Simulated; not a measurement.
## GeAs (layers cut from the bulk crystal): band gap by G0W0 on PBE

Aim: the quasiparticle gap of GeAs (layers cut from the bulk crystal), starting from PBE.

Main program and level: unnamed code; PBE, then G0W0 on it, plane waves, PAW.

## (1) Set-up

The cell holds 12 atoms: 6 As and 6 Ge. Cell: a = 3.788 Å, b = 11.203 Å, c = 37.200 Å, α = 90.0°, β = 90.0°, γ = 80.3°. It derives from GeAs. Vacuum lies along c.

The start is a generated structure, not a measured one. At the settings of the band run the largest force is still 0.11 eV/Å. The Coulomb interaction is cut off across the vacuum.

## (2) Relaxing the structure

The structure is relaxed first.

This step: DFT, PBE-D3(BJ), plane waves, PAW; PAW set soft_1.

File input.yaml:

```yaml
crystal:
  lattice:
    - [3.7876454951, 0.0, 0.0]
    - [1.8836007028, 11.0434053569, 0.0]
    - [0.0, 0.0, 37.2]
  atoms:
    - { symbol: As, position: [0.33767838, 0.32425836, 0.4327270648] }
    - { symbol: As, position: [0.68247534, 0.63570067, 0.4505678312] }
    - { symbol: As, position: [0.99231659, 0.01172938, 0.4522589354] }
    - { symbol: Ge, position: [0.79047176, 0.41896745, 0.4640490127] }
    - { symbol: Ge, position: [0.42840749, 0.14100279, 0.4699865656] }
    - { symbol: Ge, position: [0.16318265, 0.67468148, 0.4915398305] }
    - { symbol: Ge, position: [0.05414, 0.88996303, 0.5084601695] }
    - { symbol: Ge, position: [0.78891515, 0.42364172, 0.5300134344] }
    - { symbol: Ge, position: [0.42685088, 0.14567706, 0.5359509873] }
    - { symbol: As, position: [0.22500606, 0.55291512, 0.5477410646] }
    - { symbol: As, position: [0.53484731, 0.92894384, 0.5494321688] }
    - { symbol: As, position: [0.87964427, 0.24038614, 0.5672729352] }
  periodic: [true, true, false]
kpoints:
  mp_grid: { grid: [6, 2, 1] }
hamiltonian:
  xc: pbe
  dispersion: d3bj
  pseudopotentials: { kind: paw, paw: { folder: soft_1 } }
scf:
  occupations: { method: fermi_dirac, width: 0.02 }
relax:
  f_tol: 0.01
  max_steps: 100
  cell: {}
output:
  write_density: true
  write_potential: true
  elf: true
  volumetric_format: npy
```

Run with:

```console
$ dft run input.yaml --threads 4 --pin off --max-ram 17510MiB --backend cpu --events-out ev --progress --plain --runs-dir out
```

Numbers of over 12 decimals in the logs are rounded to 6 here.

Output:

```text
Engine: dft, x86_64-unknown-linux-gnu
Pseudopotentials: kind: paw
Pseudopotential: As, paw, valence charge 15, recommended cutoff 420 eV (normal), soft_1/As.paw
Pseudopotential: Ge, paw, valence charge 14, recommended cutoff 420 eV (normal), soft_1/Ge.paw
Functional definition: PBE
  parameter kappa = 0.804
  parameter beta = 0.066725
  exchange = pbe_x(kappa = kappa, mu = beta*pi^2/3)
  correlation = pbe_c(beta = beta)
Crystal: 12 atoms, lattice volume = 1556.020 Å³
Basis set: ecut = 420 eV, 30503 PW (Γ), exchange–correlation on 54×150×500 points (8 copies of the dense FFT grid, shifted against one another)
Bands: 105, of which v1, the nominal top of the filled ones, is band 87 counted from 1 (86 counted from 0)
Symmetry: 2 space group operations
Space group: P-1 (ITA 2), of the structure as read, at distance tolerance 1.2e-4 Å
k-points: 8 of 12
Non-local potential: As, projectors of the file, l = 0: 2, l = 1: 2, l = 2: 3, l = 3: 1
Non-local potential: Ge, projectors of the file, l = 0: 2, l = 1: 2, l = 2: 3, l = 3: 1
PAW form: soft (Blöchl's): semilocal exchange-correlation on the pseudo side does not see the compensation charge
PAW one-centre angular grid: As, 590 points (default); XC on 64 Gauss nodes
PAW one-centre angular grid: Ge, 590 points (default); XC on 64 Gauss nodes
Initial density: superposition of atomic densities (neutral atoms: chi_scale 0, normalization atom)
Initial wavefunctions: pseudopotential atomic-orbital guess
Functional: x = pbe(κ = 0.804, μ = 0.219515), c = pbe(β = 0.066725)
iter 1 solved again at ethr=1.55e-3 eV; its pass at ethr=3.10e-3 eV (dr2=2.69e0 eV) is discarded
SCF iter   1: F=—  HF=-54910.413674 eV  |F-HF|=—  |Δ(HF+E_count)|=         —  Δρ=1.37e-2  dr2=2.67e0  ethr=1.55e-3  ⟨swp⟩=4.2  Hψ=4632  notcnv=0
preconditioner: auto → Resta (q_TF=auto, 1.894 Å⁻¹)  ε∞=1.6  [insulator: Δε(μ)=1.513 eV  Ē_g=9.098 eV  σ=0.020 eV  W_gap=1.00  n_scr=172 (ndim 8)  ℏωp=6.9 eV  f_vac=0.783  D(μ)=0.00/eV (n_scr^D=0)  ε∞_Penn≈1.6  vacuum switching on, ρ_ref=6.0e-3 e/Å³]
SCF iter   2: F=—  HF=-54910.060202 eV  |F-HF|=—  |Δ(HF+E_count)|=   3.53e-1  Δρ=7.12e-3  dr2=5.94e-1  ethr=1.54e-3  ⟨swp⟩=3.6  Hψ=1537  notcnv=0  defer=27
SCF iter   3: F=—  HF=-54910.067284 eV  |F-HF|=—  |Δ(HF+E_count)|=   7.08e-3  Δρ=1.99e-3  dr2=3.26e-1  ethr=3.41e-4  ⟨swp⟩=3.9  Hψ=1368  notcnv=0  defer=65
SCF iter   4: F=—  HF=-54910.014784 eV  |F-HF|=—  |Δ(HF+E_count)|=   5.25e-2  Δρ=7.28e-4  dr2=3.75e-2  ethr=1.87e-4  ⟨swp⟩=4.0  Hψ=1122  notcnv=0  defer=92
SCF iter   5: F=—  HF=-54910.009710 eV  |F-HF|=—  |Δ(HF+E_count)|=   5.07e-3  Δρ=3.29e-4  dr2=2.43e-3  ethr=2.16e-5  ⟨swp⟩=3.4  Hψ=1232  notcnv=0  defer=92
SCF iter   6: F=—  HF=-54910.010039 eV  |F-HF|=—  |Δ(HF+E_count)|=   3.29e-4  Δρ=1.67e-4  dr2=7.01e-4  ethr=1.40e-6  ⟨swp⟩=3.0  Hψ=1148  notcnv=0  defer=92
SCF iter   7: F=—  HF=-54910.010129 eV  |F-HF|=—  |Δ(HF+E_count)|=   9.04e-5  Δρ=6.24e-5  dr2=6.47e-5  ethr=4.03e-7  ⟨swp⟩=2.9  Hψ=986  notcnv=0  defer=92
SCF iter   8: F=—  HF=-54910.009875 eV  |F-HF|=—  |Δ(HF+E_count)|=   2.54e-4  Δρ=2.14e-5  dr2=7.91e-6  ethr=3.72e-8  ⟨swp⟩=3.1  Hψ=1274  notcnv=0  defer=92
SCF iter   9: F=—  HF=-54910.009884 eV  |F-HF|=—  |Δ(HF+E_count)|=   9.23e-6  Δρ=6.47e-6  dr2=1.02e-6  ethr=4.55e-9  ⟨swp⟩=3.1  Hψ=1206  notcnv=0  defer=92
SCF iter  10: F=—  HF=-54910.009885 eV  |F-HF|=—  |Δ(HF+E_count)|=   1.05e-6  Δρ=3.20e-6  dr2=4.51e-7  ethr=5.84e-10  ⟨swp⟩=2.9  Hψ=1113  notcnv=0  defer=92
SCF iter  11: F=-54910.009885 eV  HF=-54910.009885 eV  |F-HF|=1.83e-8  |Δ(HF+E_count)|=   8.61e-8  Δρ=1.15e-6  dr2=1.72e-8  ethr=5.75e-11  ⟨swp⟩=10.5  Hψ=6461  notcnv=0
SCF 1 converged in 11 iterations: F = -54910.009885 eV  dr2 = 1.72e-8
  greatest PAW one-centre occupation: 0.999 electrons in one spin orbital (limit 2), on the As atom at site 10 (counted from 0), in its partial waves of l = 2
relax step   1: F+E_penalty+E_count = -54910.00988507 eV  Δ(F+E_penalty+E_count) = +0.000e0 eV  max|allowed force component| = 2.449e-1 eV/Å  Δτ_max = 0.0000 Å  P = +0.010 N/m  Ω = 1556.020 Å³  fix = [c, alpha, beta]  reactions: c +0.000 N/m; alpha +0.000, beta +0.000 N/m/rad  (11 SCF iters, dr2 threshold 1.00e-7 eV, accepted)
[...]
relax step   2: F+E_penalty+E_count = -54910.02048207 eV  Δ(F+E_penalty+E_count) = -1.060e-2 eV  max|allowed force component| = 2.404e-1 eV/Å  Δτ_max = 0.0799 Å  P = -0.005 N/m  Ω = 1527.539 Å³  energy of the carried Pulay correction = +9.952e-4 eV  fix = [c, alpha, beta]  reactions: c +0.000 N/m; alpha +0.000, beta -0.000 N/m/rad  (7 SCF iters, dr2 threshold 1.20e-6 eV, accepted)
[...]
relax step   3: F+E_penalty+E_count = -54910.04029040 eV  Δ(F+E_penalty+E_count) = -1.981e-2 eV  max|allowed force component| = 2.510e-2 eV/Å  Δτ_max = 0.0358 Å  P = -0.025 N/m  Ω = 1539.326 Å³  energy of the carried Pulay correction = +5.811e-4 eV  fix = [c, alpha, beta]  reactions: c -0.000 N/m; alpha -0.000, beta +0.000 N/m/rad  (7 SCF iters, dr2 threshold 1.20e-6 eV, accepted)
[...]
relax step   4: F+E_penalty+E_count = -54910.04072792 eV  Δ(F+E_penalty+E_count) = -4.375e-4 eV  max|allowed force component| = 1.566e-2 eV/Å  Δτ_max = 0.0099 Å  P = -0.004 N/m  Ω = 1537.570 Å³  energy of the carried Pulay correction = +6.426e-4 eV  fix = [c, alpha, beta]  reactions: c -0.000 N/m; alpha -0.000, beta -0.000 N/m/rad  (7 SCF iters, dr2 threshold 3.94e-8 eV, accepted)
[...]
relax step   5: F+E_penalty+E_count = -54910.04079069 eV  Δ(F+E_penalty+E_count) = -6.277e-5 eV  max|allowed force component| = 2.794e-3 eV/Å  Δτ_max = 0.0034 Å  P = +0.001 N/m  Ω = 1537.509 Å³  energy of the carried Pulay correction = +6.447e-4 eV  fix = [c, alpha, beta]  reactions: c -0.000 N/m; alpha +0.000, beta +0.000 N/m/rad  (6 SCF iters, dr2 threshold 1.53e-8 eV, accepted)
[...]
relax step   6: F+E_penalty+E_count = -54910.04019245 eV  Δ(F+E_penalty+E_count) = +5.982e-4 eV  max|allowed force component| = 2.812e-3 eV/Å  Δτ_max = 0.0000 Å  P = -0.000 N/m  Ω = 1537.509 Å³  fix = [c, alpha, beta]  reactions: c +0.000 N/m; alpha -0.000, beta +0.000 N/m/rad  stress off target by 1.57e-3 N/m on what of the cell is left free  SCF on the basis re-selected at this cell (its energy is not comparable with the rows above)  (6 SCF iters)
basis re-selected at this cell: Δ(F+E_penalty+E_count) = +5.982e-4 eV, ΔP = -0.002 N/m vs the last step (what re-selecting the basis moved, of the pressure what is left beyond the Pulay correction that the steps carried, after the strain that the cell walked since its last selection, with what the two solves' SCF thresholds leave and, on support functions, any second-order correction that the steps lacked; it is no m [...]
WARN: The output density's exchange-correlation potential varies sharply where the density is thin. Do not read a vacuum level from v_tot or v_xc, or from such a field of the output density. On a cell that repeats whose density bears no net charge and no dipole along the vacuum's axis use v_es (v_loc + v_h of the components); under efield.dipole_correction with no amplitude use v_es + v_field, which holds any externa [...]
SCF converged after 6 iterations
Free energy (F): -54910.040192 eV
Harris-Foulkes:  -54910.040192 eV  (|F-HF|=5.02e-10)
Internal energy: -54910.040192 eV  (E = F + TS)
E sigma→0 (E₀):  -54910.040192 eV
Fermi energy:    -4.418272 eV
--- Per-component energies (eV) ---
  E_band       = -4723.089144
  E_kinetic    = 1134.390461
  E_local      = -512200.023717  (includes V_loc(G=0)·N_el)
  E_nonlocal   = -1052.322907
  E_hartree    = 255322.194568
  E_xc         = -848.568044
  E_vxc        = -827.558006  (∫ρ·V_xc dr)
  E_paw        = -24160.209143  (= ΣΔE_a)
  E_vpaw       = -2421.963734  (= ΣTr[D̂ρ^β])
  E_aug_tail   = 0.000048  (compensation charges beyond the density's cutoff)
  E_ewald      = 226897.318292
  E_disp       = -2.819750  (pairwise vdW)
  E_smearing   = -0.000000  (= −TS)
  E_closure    = -0.000000  (closes the sum)
  Σ components = -54910.040192   (vs F -54910.040192, Δ=0.00e0)
--- Forces (eV/Å), atoms counted from 1 ---
  atom   1  As    -0.00071362    -0.00178084    -0.00062785
  atom   2  As    -0.00011628     0.00027383     0.00016117
  atom   3  As     0.00058115    -0.00135570     0.00103963
  atom   4  Ge     0.00047758    -0.00152054     0.00281170
  atom   5  Ge    -0.00056478     0.00211504    -0.00147937
  atom   6  Ge     0.00018148    -0.00113273    -0.00025652
  atom   7  Ge    -0.00018148     0.00113273     0.00025652
  atom   8  Ge     0.00056478    -0.00211504     0.00147937
  atom   9  Ge    -0.00047758     0.00152054    -0.00281170
  atom  10  As    -0.00058115     0.00135570    -0.00103963
  atom  11  As     0.00011628    -0.00027383    -0.00016117
  atom  12  As     0.00071362     0.00178084     0.00062785
  max |Σ_I F_I| component: 2.17e-19 eV/Å
--- 2D stress c σ (N/m, compression-positive) ---
        0.000946       0.000861      -0.000000
        0.000861      -0.001275       0.000000
       -0.000000       0.000000      -0.000000
  P = ½ c Tr σ = -0.0002 N/m
--- Band table (eV; the first three rows and the last of 8) ---
  k-point 0: bands = [... 83 lower, -5.7486, -5.6708, -5.5547, -5.4732, -3.6729, -3.6587, -3.4316, -3.1121, ... 14 higher]
  k-point 1: bands = [... 83 lower, -5.6566, -5.4891, -5.3806, -5.1533, -3.6358, -3.5838, -3.3944, -3.0992, ... 14 higher]
  k-point 2: bands = [... 83 lower, -6.2004, -5.9431, -5.7812, -5.5367, -2.9690, -2.7760, -2.5634, -2.5029, ... 14 higher]
  k-point 7: bands = [... 83 lower, -6.6467, -6.5803, -6.1725, -6.1332, -3.5817, -3.3562, -3.2852, -2.6588, ... 14 higher]
  ° read free of the cell's end (the report's vacuum.weakly_bound_levels)
--- Relaxed structure (5 steps of the walk, 5 accepted, 1 SCFs on fresh bases) ---
  F+E_penalty+E_count = -54910.04019245 eV   max|allowed force component| = 2.812e-3 eV/Å   (the final SCF, on the basis selected at the relaxed cell)
  cell:  # Å, volume = 1537.5088 Å³
    - [3.776997, 0.00146515, 0]
    - [1.882577, 10.943521, 0]
    - [0, 0, 37.2]
  atoms:
    - { symbol: As, position: [0.337793, 0.324024, 0.431627] }
    - { symbol: As, position: [0.680363, 0.638498, 0.449643] }
    - { symbol: As, position: [0.995392, 0.00861207, 0.451658] }
    - { symbol: Ge, position: [0.790000, 0.419431, 0.463744] }
    - { symbol: Ge, position: [0.429543, 0.140549, 0.469851] }
    - { symbol: Ge, position: [0.162613, 0.674243, 0.491336] }
    - { symbol: Ge, position: [0.054710, 0.890402, 0.508664] }
    - { symbol: Ge, position: [0.787780, 0.424095, 0.530149] }
    - { symbol: Ge, position: [0.427323, 0.145214, 0.536256] }
    - { symbol: As, position: [0.221931, 0.556032, 0.548342] }
    - { symbol: As, position: [0.536960, 0.926147, 0.550357] }
    - { symbol: As, position: [0.879529, 0.240621, 0.568373] }
```

Run time: 2 min. Hardware: 4 threads of Intel Xeon Platinum 8488C (Sapphire Rapids), shared host; peak memory 3.9 GiB; 7.4 min of CPU time.

Relaxation path:

```
step  energy less that of the first step (eV)  largest force component (eV/Å)  volume (Å³)
   1                                   0.0000                          0.2449      1556.02
   2                                  -0.0106                          0.2404      1527.54
   3                                  -0.0304                          0.0251      1539.33
   4                                  -0.0308                          0.0157      1537.57
   5                                  -0.0309                          0.0028      1537.51
  6*                                  -0.0303                          0.0028      1537.51
```

Relaxation steps marked * repeat the geometry before them on a plane-wave basis chosen anew for their cell, so energy and pressure can jump there.

The run keeps the 2 symmetry operations that it works with, so distortions that break them were not tested.

```
cell as run  before   after  change
      a (Å)   3.788   3.777  -0.3 %
      b (Å)  11.203  11.104  -0.9 %
      γ (°)   80.32   80.22  -0.1 %
```

The atoms that moved most (Å, along periodic axes as changes of fractional coordinates times the final cell, across vacuum about the mean position):

```csv
atom,dx,dy,dz,length
As11,0.003,-0.031,0.034,0.046
As2,-0.003,0.031,-0.034,0.046
As10,-0.006,0.034,0.022,0.041
As3,0.006,-0.034,-0.022,0.041
As12,0.000,0.003,0.041,0.041
As1,0.000,-0.003,-0.041,0.041
Ge9,0.001,-0.005,0.011,0.012
Ge4,-0.001,0.005,-0.011,0.012
```

The relaxed structure:

```cif
data_structure
_symmetry_space_group_name_H-M 'P 1'
_symmetry_Int_Tables_number 1
_cell_length_a 3.7770
_cell_length_b 11.1043
_cell_length_c 37.2000
_cell_angle_alpha 90.000
_cell_angle_beta 90.000
_cell_angle_gamma 80.217
_cell_volume 1537.51
loop_
_atom_site_label
_atom_site_type_symbol
_atom_site_fract_x
_atom_site_fract_y
_atom_site_fract_z
_atom_site_occupancy
As1 As 0.33779 0.32402 0.43163 1
As2 As 0.68036 0.63850 0.44964 1
As3 As 0.99539 0.00861 0.45166 1
Ge4 Ge 0.79000 0.41943 0.46374 1
Ge5 Ge 0.42954 0.14055 0.46985 1
Ge6 Ge 0.16261 0.67424 0.49134 1
Ge7 Ge 0.05471 0.89040 0.50866 1
Ge8 Ge 0.78778 0.42410 0.53015 1
Ge9 Ge 0.42732 0.14521 0.53626 1
As10 As 0.22193 0.55603 0.54834 1
As11 As 0.53696 0.92615 0.55036 1
As12 As 0.87953 0.24062 0.56837 1
```

The program's warnings for this run: xc potential rough in thin density.

[end of part 1 of 2]

[Paths, hosts, dates, memory and timing lines, banners, echoed tables and standing remarks are left out of the program output.]

[Logs are printed without paths, hosts, clocks, repeated set-up lines and the standing remarks that a program may print on its own settings, such as how far it seeks lower states.]

[Runs of the session that timed out or met a known fault of the program may be left out.]

[Cells called generated may have been cut or substituted from an entry of the Crystallography Open Database or the Materials Project.]

[Hosts, paths, dates, database ids (printed as entryN), source tags and the programs' standing remarks are cut or masked in the printed files.]
